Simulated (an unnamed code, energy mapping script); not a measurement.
# NaVS2: J from the energies of magnetic orders

How strongly do the moments of NaVS2 couple under PBE+U with a computed U? The plan is to run several orders and fit a Heisenberg model.

Main program and level: unnamed code; PBE with U on V d by linear response, ortho-atomic projectors; plane waves, U on orthogonalised atomic orbitals unless named otherwise, collinear spin, no spin–orbit coupling.

### 1. Set-up

It takes space group R-3m (No. 166, trigonal). The conventional cell has a = 3.599 Å, b = 3.599 Å, c = 19.383 Å, α = 90.00°, β = 90.00°, γ = 120.00°. Nearest to Na lie 6 S at 2.81 Å. V has 6 S at 2.47 Å nearest. Nearest to S lie 3 V at 2.47 Å and 3 Na at 2.81 Å. Farther neighbours and most contacts between anions are not listed.

The cell comes from a database of computed structures, and need not be the one that the compound takes in experiment.

With a computed U no number in the result is fitted to experiment, though U carries the errors of its own one-shot run.

### 2. Computing U

A small shift of the shell's potential moves charge, once with all else frozen (χ₀) and once with the crystal screening it (χ); U is the difference of their inverses, taken as matrices. The response is summed over a mesh of wavevectors, so that a shifted site feels less of its own images.

Contents of input.yaml:

```yaml
crystal:
  lattice:
    - [-1.79930101, 3.116480768, 0.0]
    - [-5.39790303, -3.116480768, 0.0]
    - [1.79930101, 1.038826923, 6.461054698]
  atoms:
    - { symbol: Na, position: [0.5, 0.0, 0.5] }
    - { symbol: Na, position: [0.0, 0.5, 0.5] }
    - { symbol: V, position: [0.5, 0.5, 0.0], spin: 2.0 }
    - { symbol: V, position: [0.0, 0.0, 0.0], spin: -2.0 }
    - { symbol: S, position: [0.5, 0.76437887, 0.79313661] }
    - { symbol: S, position: [0.0, 0.26437887, 0.79313661] }
    - { symbol: S, position: [0.5, 0.23562113, 0.20686339] }
    - { symbol: S, position: [0.0, 0.73562113, 0.20686339] }
magnetization:
  spin_polarized: true
kpoints:
  mp_grid: { grid: [8, 4, 4] }
hamiltonian:
  xc: pbe
  hubbard:
    sites: [{ species: V, l: d, u_eff: linear-response }]
    projectors: ortho-atomic
    lr: { qmesh: [2, 1, 1], qmesh_shift: [0.5, 0.5, 0.5] }
scf:
  occupations: { method: fermi_dirac, width: 0.05 }
output:
  eigenvalues: true
```

Run with:

```bash
$ dft run input.yaml --threads 4 --pin off --max-ram 8192MiB --backend cpu --events-out ev --progress --plain --runs-dir out
```

Numbers of over 12 decimals in the logs are rounded to 6 here.

The program printed:

```text
Engine: dft, aarch64-unknown-linux-gnu
Pseudopotentials: kind: paw
Pseudopotential: Na, paw, valence charge 9, recommended cutoff 420 eV (normal), Na.paw
Pseudopotential: V, paw, valence charge 13, recommended cutoff 420 eV (normal), V.paw
Pseudopotential: S, paw, valence charge 6, recommended cutoff 420 eV (normal), S.paw
Functional definition: PBE
  parameter kappa = 0.804
  parameter beta = 0.066725
  exchange = pbe_x(kappa = kappa, mu = beta*pi^2/3)
  correlation = pbe_c(beta = beta)
davidson cushion auto → off  (block headroom 10 ≥ Hubbard manifold empty extent 7; pin scf.eigensolver.cushion to override)
LR-U cycle 1: input U_eff = [0.000, 0.000] eV
Crystal: 8 atoms, lattice volume = 144.921 Å³
Basis set: ecut = 420 eV, 2823 PW (Γ)
Bands: 44, of which v1, the nominal top of the filled ones, is band 34 counted from 1 (33 counted from 0)
Symmetry: 4 space group operations
Space group: P2/m (ITA 10), of the structure as read, at distance tolerance 5.3e-5 Å
Magnetic group: BNS 10.49 (UNI 56), of the structure as read, at distance tolerance 5.3e-5 Å
k-points: 50 of 128
Non-local potential: Na, projectors of the file, l = 0: 3, l = 1: 2, l = 2: 1
Non-local potential: V, projectors of the file, l = 0: 3, l = 1: 2, l = 2: 3, l = 3: 1
Non-local potential: S, projectors of the file, l = 0: 2, l = 1: 2, l = 2: 2
PAW form: soft (Blöchl's): semilocal exchange-correlation on the pseudo side does not see the compensation charge
PAW one-centre angular grid: Na, 110 points (default); XC on 64 Gauss nodes
PAW one-centre angular grid: V, 590 points (default); XC on 64 Gauss nodes
PAW one-centre angular grid: S, 110 points (default); XC on 64 Gauss nodes
Initial density: superposition of atomic densities (chi_scale 0.1, normalization cell, long waves kept (reshape's long-wave potential 0.16 eV rms))
Starting moments: Σ|m| = 4 μB on 2 of 8 sites
Starting magnetic order: antiferromagnet; a translation exchanges its spin sublattices: spin-degenerate at every k-point
Initial wavefunctions: pseudopotential atomic-orbital guess
Functional: x = pbe(κ = 0.804, μ = 0.219515), c = pbe(β = 0.066725)
the translation (0.5, 0.5, 0) carries every atom to within crystal.symmetry.tolerance of an atom of its element with the starting moment reversed, but both spin channels are solved: the dense FFT box has an odd point count along it
iter 1 solved again at ethr=5.10e-3 eV; its pass at ethr=1.00e-1 eV (dr2=3.47e0 eV) is discarded
SCF iter   1: F=—  HF=-12414.820538 eV  |F-HF|=—  |Δ(HF+E_count)|=         —  Δρ=2.87e-2 (↑2.87e-2 ↓2.87e-2)  dr2=3.40e0  dr2_m=3.90e-1  M=0.000 μB ∫|m|=3.818 μB  β_m=0.30  ethr=5.10e-3  ⟨swp⟩=4.7  Hψ=21111  notcnv=0
preconditioner: auto → Kerker (q_TF=auto, 2.405 Å⁻¹)  [metal: Δε(μ)=0.005 eV  Ē_g=7.405 eV  σ=0.050 eV  W_gap=0.03  n_scr=36 (ndim 8)  ℏωp=18.5 eV  f_vac=0.000  D(μ)=7.92/eV (n_scr^D=76)]
spin=Collinear: Kerker preconditioning applied to the charge; magnetization (m = ρ↑ − ρ↓) channel mixes plain (no charge-response kernel on spin).
SCF iter   2: F=—  HF=-12414.489813 eV  |F-HF|=—  |Δ(HF+E_count)|=   3.31e-1  Δρ=2.00e-2 (↑2.00e-2 ↓2.00e-2)  dr2=1.98e0  dr2_m=1.85e-1  M=-0.000 μB ∫|m|=3.887 μB  β_m=0.30  ethr=5.00e-3  ⟨swp⟩=2.0  Hψ=8804  notcnv=0  defer=1
SCF iter   3: F=—  HF=-12414.081489 eV  |F-HF|=—  |Δ(HF+E_count)|=   4.08e-1  Δρ=1.06e-2 (↑1.05e-2 ↓1.06e-2)  dr2=2.66e-1  dr2_m=8.95e-2  M=0.007 μB ∫|m|=3.954 μB  β_m=1.00  ethr=2.91e-3  ⟨swp⟩=4.3  Hψ=10360  notcnv=0  defer=43
SCF iter   4: F=—  HF=-12414.155586 eV  |F-HF|=—  |Δ(HF+E_count)|=   7.41e-2  Δρ=4.12e-3 (↑4.12e-3 ↓4.06e-3)  dr2=1.31e-1  dr2_m=3.14e-3  M=-0.044 μB ∫|m|=4.031 μB  β_m=0.30  ethr=3.91e-4  ⟨swp⟩=4.5  Hψ=10855  notcnv=0  defer=73
[...]
LR-U cycle 1: largest |computed − input| of the U and V asked for = 5.4299 eV
LR-U result after 1 cycle(s), on the 2×1×1 q mesh at shift [0.5, 0.5, 0.5]:
  orbit [2]: n₀ = 3.6914, χ₀ = -3.4607 eV⁻¹, χ = -0.1749 eV⁻¹, U = 5.430 eV, projected Ū = 5.430 eV over the magnetic orbit of site 2 (written back: yes)
  orbit [3]: n₀ = 3.6914, χ₀ = -3.4607 eV⁻¹, χ = -0.1749 eV⁻¹, U = 5.430 eV, projected Ū = 5.430 eV over the magnetic orbit of site 2 (written back: yes)
  q = [0.2500, -0.5000, -0.5000], weight 1.0000: sites [2] shifted on 80 pairs of k-points with 44 bands, 7 passes, the loops' stops and last bands leave some 1.2e-4 eV⁻¹ in χ
the translation (0.5, 0.5, 0) carries every atom to within crystal.symmetry.tolerance of an atom of its element with the starting moment reversed, but both spin channels are solved: the dense FFT box has an odd point count along it
[...]
spin=Collinear: Kerker preconditioning applied to the charge; magnetization (m = ρ↑ − ρ↓) channel mixes plain (no charge-response kernel on spin).
[...]
spin-set hold released at iteration 15 (site moments contracting): the magnetisation degrees of freedom join the quasi-Newton model from the next iteration; the mixer history was flushed
[...]
SCF 2 converged in 54 iterations: F = -12407.453728 eV  dr2 = 5.74e-9
[...]
Symmetry: 2 space group operations
k-points: 68 of 128
[...]
Starting moments: Σ|m| = 4 μB on 2 of 8 sites; this step starts from the density that it was given
[...]
the translation (0.5, 0.5, 0) carries every atom to within crystal.symmetry.tolerance of an atom of its element with the starting moment reversed, but both spin channels are solved: the run starts from a saved state that isn't shown to keep it, or this solve from the single point that its walk made first
[...]
spin=Collinear: Resta preconditioning applied to the charge; magnetization (m = ρ↑ − ρ↓) channel mixes plain (no charge-response kernel on spin).
[...]
an SCF along what the orbitals of the run's state read of its open shells (or to have them read: on a GPU, or by another smearing), with 2 of the crystal's symmetry operations given up (68 k-points in place of 50), reached no lower state that the run goes on to. This is no proof of a minimum
SCF converged after 54 iterations
an eigenvalue changed by more than its tolerance at an iteration that met the thresholds in force, so the SCF went on 1 time: the last check found none over its tolerance
Magnetization: -0.0000 μB (34.0000 up, 34.0000 down)
Absolute magnetization: 4.7180 μB (∫|ρ↑−ρ↓|, with the PAW one-centre terms)
Spin contamination: 2.0933 ħ² per cell (⟨S²⟩ above its minimum at these occupations)
Per-site moments (μB) at R_I (Å): [(-0.00605103, 1.159688), (0.00605292, 1.159688), (1.870431, 1.019053), (-1.870438, 1.019053), (0.022192, 1.019053), (-0.022191, 1.019053), (0.022192, 1.019053), (-0.022191, 1.019053)]
Free energy (F): -12407.453728 eV
Harris-Foulkes:  -12407.453728 eV  (|F-HF|=3.80e-9)
Internal energy: -12407.453728 eV  (E = F + TS)
E sigma→0 (E₀):  -12407.453728 eV
Fermi energy:    8.068641 eV
--- Per-component energies (eV) ---
  E_band       = -872.269874
  E_kinetic    = 1342.145590
  E_local      = -5799.476699  (includes V_loc(G=0)·N_el)
  E_nonlocal   = 255.268406
  E_hartree    = 2307.148290
  E_xc         = -729.936145
  E_vxc        = -783.864222  (∫ρ·V_xc dr)
  E_hubbard    = 5.722580  (on-site DFT+U / exact-exchange correction)
  E_vhub       = -7.105601  (the Hubbard potential's part of the band-sum identity)
  E_paw        = -5153.499413  (= ΣΔE_a)
  E_vpaw       = -493.534891  (= ΣTr[D̂ρ^β])
  E_aug_tail   = 0.000531  (compensation charges beyond the density's cutoff)
  E_ewald      = -4634.826869
  E_smearing   = -0.000000  (= −TS)
  E_closure    = 0.000000  (closes the sum)
  Σ components = -12407.453728   (vs F -12407.453728, Δ=0.00e0)
--- Band table (eV; the first three rows and the last of 100) ---
  k-point 0 ↑: bands = [... 30 lower, 5.7953, 6.6226, 7.0962, 7.0971, 9.0716, 9.9238, 9.9648, 10.4494, ... 6 higher]
  k-point 1 ↑: bands = [... 30 lower, 5.8033, 6.0105, 7.0565, 7.0569, 9.1027, 9.9109, 9.9850, 10.4099, ... 6 higher]
  k-point 2 ↑: bands = [... 30 lower, 5.6127, 5.8111, 7.0165, 7.0170, 9.1168, 9.8967, 9.9921, 10.3910, ... 6 higher]
  k-point 49 ↓: bands = [... 30 lower, 5.5573, 5.5607, 5.8241, 5.8883, 9.1346, 9.7096, 9.9576, 10.8628, ... 6 higher]
Occupation matrices written to <dir>
```

Run time: 6.8 min. Hardware: 4 threads of Arm Neoverse N1, shared host; peak memory 2.2 GiB.

The response of each shell:

```tsv
site	electrons	χ₀ (1/eV)	χ (1/eV)	U (eV)
V3	3.691	-3.461	-0.1749	5.43
V4	3.691	-3.461	-0.1749	5.43
```

For V3 the on-site elements alone give 1/χ₀ − 1/χ = 5.43 eV, the inverses of the full matrices 5.43 eV, and the program reports 5.43 eV. The state, moments and gap printed next belong to the closing SCF at this U.

The mean over each element's sites is typed into the runs below, where the first set of runs used U = 3.2 eV on V d, ortho-atomic projectors.

### 3. Seed run in the crystal's own cell

A corrected shell can settle in several orbital fillings. One parallel run, with an occupation width a fifth wider than the orders use, therefore is to supply the occupation matrices. All orders start from them.

Contents of input.yaml:

```yaml
crystal:
  lattice:
    - [1.79930101, 1.038826923, 6.461054698]
    - [-1.79930101, 1.038826923, 6.461054698]
    - [0.0, -2.077653845, 6.461054698]
  atoms:
    - { symbol: Na, position: [0.5, 0.5, 0.5] }
    - { symbol: V, position: [0.0, 0.0, 0.0], spin: 2.0 }
    - { symbol: S, position: [0.26437887, 0.26437887, 0.26437887] }
    - { symbol: S, position: [0.73562113, 0.73562113, 0.73562113] }
magnetization:
  spin_polarized: true
kpoints:
  mp_grid: { grid: [8, 8, 8] }
hamiltonian:
  xc: pbe
  hubbard:
    sites: [{ species: V, l: d, u_eff: 5.43 }]
    projectors: ortho-atomic
scf:
  occupations: { method: fermi_dirac, width: 0.06 }
output:
  eigenvalues: true
```

The program printed:

```text
basis.fft_grid_basis auto: the FFT boxes are laid along the combinations [[1, 0, -1], [0, 1, -1], [0, 0, 1]] of the cell's own vectors, 3.599, 3.599 and 6.787 Å long. The dense box has 25×25×48 points. Along the cell's own vectors, as sized, it would have 48×48×48, 3.69 times as many. Of the 12 symmetry operations that the crystal satisfies within crystal.symmetry.tolerance (time reversal apart; of a slab, those that [...]
[...]
Crystal: 4 atoms, lattice volume = 72.461 Å³
Basis set: ecut = 420 eV, 1407 PW (Γ), FFT grids on a1−a3, a2−a3, a3
Bands: 22, of which v1, the nominal top of the filled ones, is band 17 counted from 1 (16 counted from 0)
Symmetry: 12 space group operations
[...]
k-points: 65 of 512
[...]
Starting moments: Σ|m| = 2 μB on 1 of 4 sites
[...]
SCF iter   1: F=—  HF=-6202.584415 eV  |F-HF|=—  |Δ(HF+E_count)|=         —  Δρ=2.90e-2 (↑2.69e-2 ↓2.90e-2)  dr2=2.57e0  dr2_m=1.17e-1  M=2.000 μB ∫|m|=2.592 μB  β_m=1.00  ethr=3.10e-3  ⟨swp⟩=5.3  Hψ=11783  notcnv=0
[...]
SCF iter  75: F=-6203.749156 eV  HF=-6203.749156 eV  |F-HF|=7.95e-10  |Δ(HF+E_count)|=   2.82e-9  Δρ=5.51e-7 (↑5.51e-7 ↓5.33e-7)  dr2=1.87e-9  dr2_m=1.78e-11  M=2.000 μB ∫|m|=2.455 μB  ethr=3.97e-11  ⟨swp⟩=3.9  Hψ=9950  notcnv=0
SCF 1 converged in 75 iterations: F = -6203.749156 eV  dr2 = 1.87e-9
[...]
Symmetry: 4 space group operations
k-points: 150 of 512
[...]
SCF converged after 75 iterations
Magnetization: 2.0000 μB (18.0000 up, 16.0000 down)
Absolute magnetization: 2.4533 μB (∫|ρ↑−ρ↓|, with the PAW one-centre terms)
[...]
Per-site moments (μB) at R_I (Å): [(-0.00537339, 1.159688), (1.907823, 1.019053), (-0.082357, 1.019053), (-0.082357, 1.019053)]
Free energy (F): -6203.749156 eV
[...]
Internal energy: -6203.749156 eV  (E = F + TS)
E sigma→0 (E₀):  -6203.749156 eV
Entropy (-TS):   -0.000000 eV (-0.000 meV/atom)
Fermi energy:    8.089656 eV
[...]
--- Band table (eV; the first three rows and the last of 130) ---
  k-point 0 ↑: bands = [... 13 lower, 4.8460, 4.8460, 6.6915, 7.1488, 7.1488, 9.2558, 10.2714, 10.2714, ... 1 higher]
  k-point 1 ↑: bands = [... 13 lower, 4.6066, 4.7781, 6.4540, 6.8087, 7.0868, 9.3431, 9.7519, 10.1469, ... 1 higher]
  k-point 2 ↑: bands = [... 13 lower, 4.1076, 4.7708, 5.4635, 6.5107, 6.8037, 9.4669, 9.4828, 9.9818, ... 1 higher]
  k-point 64 ↓: bands = [... 13 lower, 5.3665, 6.9947, 6.9947, 10.5292, 10.7475, 10.7475, 12.0227, 12.0227, ... 1 higher]
Occupation matrices written to <dir>
```

Wall time 78 s (4 threads); peak memory 1.3 GiB.

This step gave:

| Item | Value |
| --- | --- |
| final state | ferromagnetic |
| electrons in the corrected shells | 3.411 e |
| largest moment | 1.908 μB |

### 4. Parallel start in cell A (8 atoms)

Each cell gets its own parallel run on the same mesh, so that most of the mesh error cancels in the differences.

Contents of input.yaml:

```yaml
crystal:
  lattice:
    - [-1.79930101, 3.116480768, 0.0]
    - [-5.39790303, -3.116480768, 0.0]
    - [1.79930101, 1.038826923, 6.461054698]
  atoms:
    - { symbol: Na, position: [0.5, 0.0, 0.5] }
    - { symbol: Na, position: [0.0, 0.5, 0.5] }
    - { symbol: V, position: [0.5, 0.5, 0.0], spin: 2.0 }
    - { symbol: V, position: [0.0, 0.0, 0.0], spin: 2.0 }
    - { symbol: S, position: [0.5, 0.76437887, 0.79313661] }
    - { symbol: S, position: [0.0, 0.26437887, 0.79313661] }
    - { symbol: S, position: [0.5, 0.23562113, 0.20686339] }
    - { symbol: S, position: [0.0, 0.73562113, 0.20686339] }
magnetization:
  spin_polarized: true
kpoints:
  mp_grid: { grid: [7, 5, 4] }
hamiltonian:
  xc: pbe
  hubbard:
    sites:
      - { species: V, l: d, u_eff: 5.43 }
      - { site: 2, l: d, u_eff: 5.43, starting_ns: [{ spin: up, occupation_matrix: v2_major }, { spin: down, occupation_matrix: v2_minor }] }
      - { site: 3, l: d, u_eff: 5.43, starting_ns: [{ spin: up, occupation_matrix: v2_major }, { spin: down, occupation_matrix: v2_minor }] }
    projectors: ortho-atomic
    occupation_matrices:
      v2_major:
        matrix:
          - [0.072, 0.0, 0.0, 0.0, 0.0]
          - [0.0, 0.661, 0.0, 0.0, 0.305]
          - [0.0, 0.0, 0.661, 0.305, 0.0]
          - [0.0, 0.0, 0.305, 0.709, 0.0]
          - [0.0, 0.305, 0.0, 0.0, 0.709]
      v2_minor:
        matrix:
          - [0.051, 0.0, 0.0, 0.0, 0.0]
          - [0.0, 0.167, 0.0, 0.0, -0.088]
          - [0.0, 0.0, 0.167, -0.088, 0.0]
          - [0.0, 0.0, -0.088, 0.107, 0.0]
          - [0.0, -0.088, 0.0, 0.0, 0.107]
scf:
  occupations: { method: fermi_dirac, width: 0.05 }
output:
  eigenvalues: true
```

The program printed:

```text
[...]
Crystal: 8 atoms, lattice volume = 144.921 Å³
Basis set: ecut = 420 eV, 2823 PW (Γ)
Bands: 44, of which v1, the nominal top of the filled ones, is band 34 counted from 1 (33 counted from 0)
Symmetry: 8 space group operations
[...]
k-points: 44 of 140
[...]
Starting moments: Σ|m| = 4 μB on 2 of 8 sites
[...]
SCF iter   1: F=—  HF=-12408.158511 eV  |F-HF|=—  |Δ(HF+E_count)|=         —  Δρ=4.38e-2 (↑4.38e-2 ↓2.82e-2)  dr2=5.96e0  dr2_m=5.86e-1  M=4.000 μB ∫|m|=4.577 μB  β_m=1.00  ethr=3.10e-3  ⟨swp⟩=6.5  Hψ=13668  notcnv=0
[...]
SCF iter  15: F=-12407.498236 eV  HF=-12407.498236 eV  |F-HF|=4.31e-8  |Δ(HF+E_count)|=   1.69e-8  Δρ=2.48e-6 (↑2.48e-6 ↓1.82e-6)  dr2=4.81e-8  dr2_m=3.81e-10  M=4.000 μB ∫|m|=4.910 μB  ethr=9.31e-12  ⟨swp⟩=1.0  Hψ=10813  notcnv=0
SCF 1 converged in 15 iterations: F = -12407.498236 eV  dr2 = 4.81e-8
[...]
SCF converged after 15 iterations
[...]
Magnetization: 4.0000 μB (36.0000 up, 32.0000 down)
Absolute magnetization: 4.9070 μB (∫|ρ↑−ρ↓|, with the PAW one-centre terms)
[...]
Per-site moments (μB) at R_I (Å): [(-0.00537464, 1.159688), (-0.00537464, 1.159688), (1.907851, 1.019053), (1.907851, 1.019053), (-0.082358, 1.019053), (-0.082358, 1.019053), (-0.082358, 1.019053), (-0.082358, 1.019053)]
Free energy (F): -12407.498236 eV
[...]
Internal energy: -12407.498236 eV  (E = F + TS)
E sigma→0 (E₀):  -12407.498236 eV
Fermi energy:    8.101065 eV
[...]
--- Specified on-site occupations, and those of the state reported ---
  electrons in the specified blocks: 6.8220 specified, 6.8225 found
  site 3 (l=d) ↓: largest change of an orbital's occupation 0.0006; electrons 0.5990 specified, 0.5994 found; spectral distance 0.0007
[...]
site 3 (l=d) ↑: largest change of an orbital's occupation 0.0004; electrons 2.8120 specified, 2.8118 found; spectral distance 0.0004
[...]
--- Band table (eV; the first three rows and the last of 88) ---
  k-point 0 ↑: bands = [... 30 lower, 5.4905, 5.5814, 5.6995, 6.6915, 7.1488, 7.1488, 9.2265, 9.2557, ... 6 higher]
  k-point 1 ↑: bands = [... 30 lower, 5.3634, 5.6040, 5.6922, 5.9691, 7.1079, 7.1079, 9.2355, 9.3895, ... 6 higher]
  k-point 2 ↑: bands = [... 30 lower, 5.1701, 5.2112, 5.6332, 5.6785, 7.0675, 7.0675, 9.2363, 9.4543, ... 6 higher]
  k-point 43 ↓: bands = [... 30 lower, 5.6676, 5.7380, 10.0516, 10.0531, 11.1166, 11.2481, 11.4547, 11.4551, ... 6 higher]
Occupation matrices written to <dir>
```

Wall time 30 s (4 threads); peak memory 0.82 GiB.

Spin moment in the sphere by atom:

```tsv
atom	spin moment in the sphere (μB)
Na1	-0.01
Na2	-0.01
V3	1.91
V4	1.91
S5	-0.08
S6	-0.08
S7	-0.08
S8	-0.08
```

The run ends ferromagnetic.

(Continued in part 2 of 3.)

[Logs and program files are shortened in this print: banners, set-up blocks, solver, clock and traceback lines can be left out without a mark of their own.]

[Logs are printed without paths, hosts, clocks, repeated set-up lines and the standing remarks that a program may print on its own settings, such as how far it seeks lower states.]

[Hosts, paths, dates, database ids (printed as entryN), source tags and the programs' standing remarks are cut or masked in the printed files.]

[Where a cell is said to come from a database of computed structures, the database is the Materials Project.]
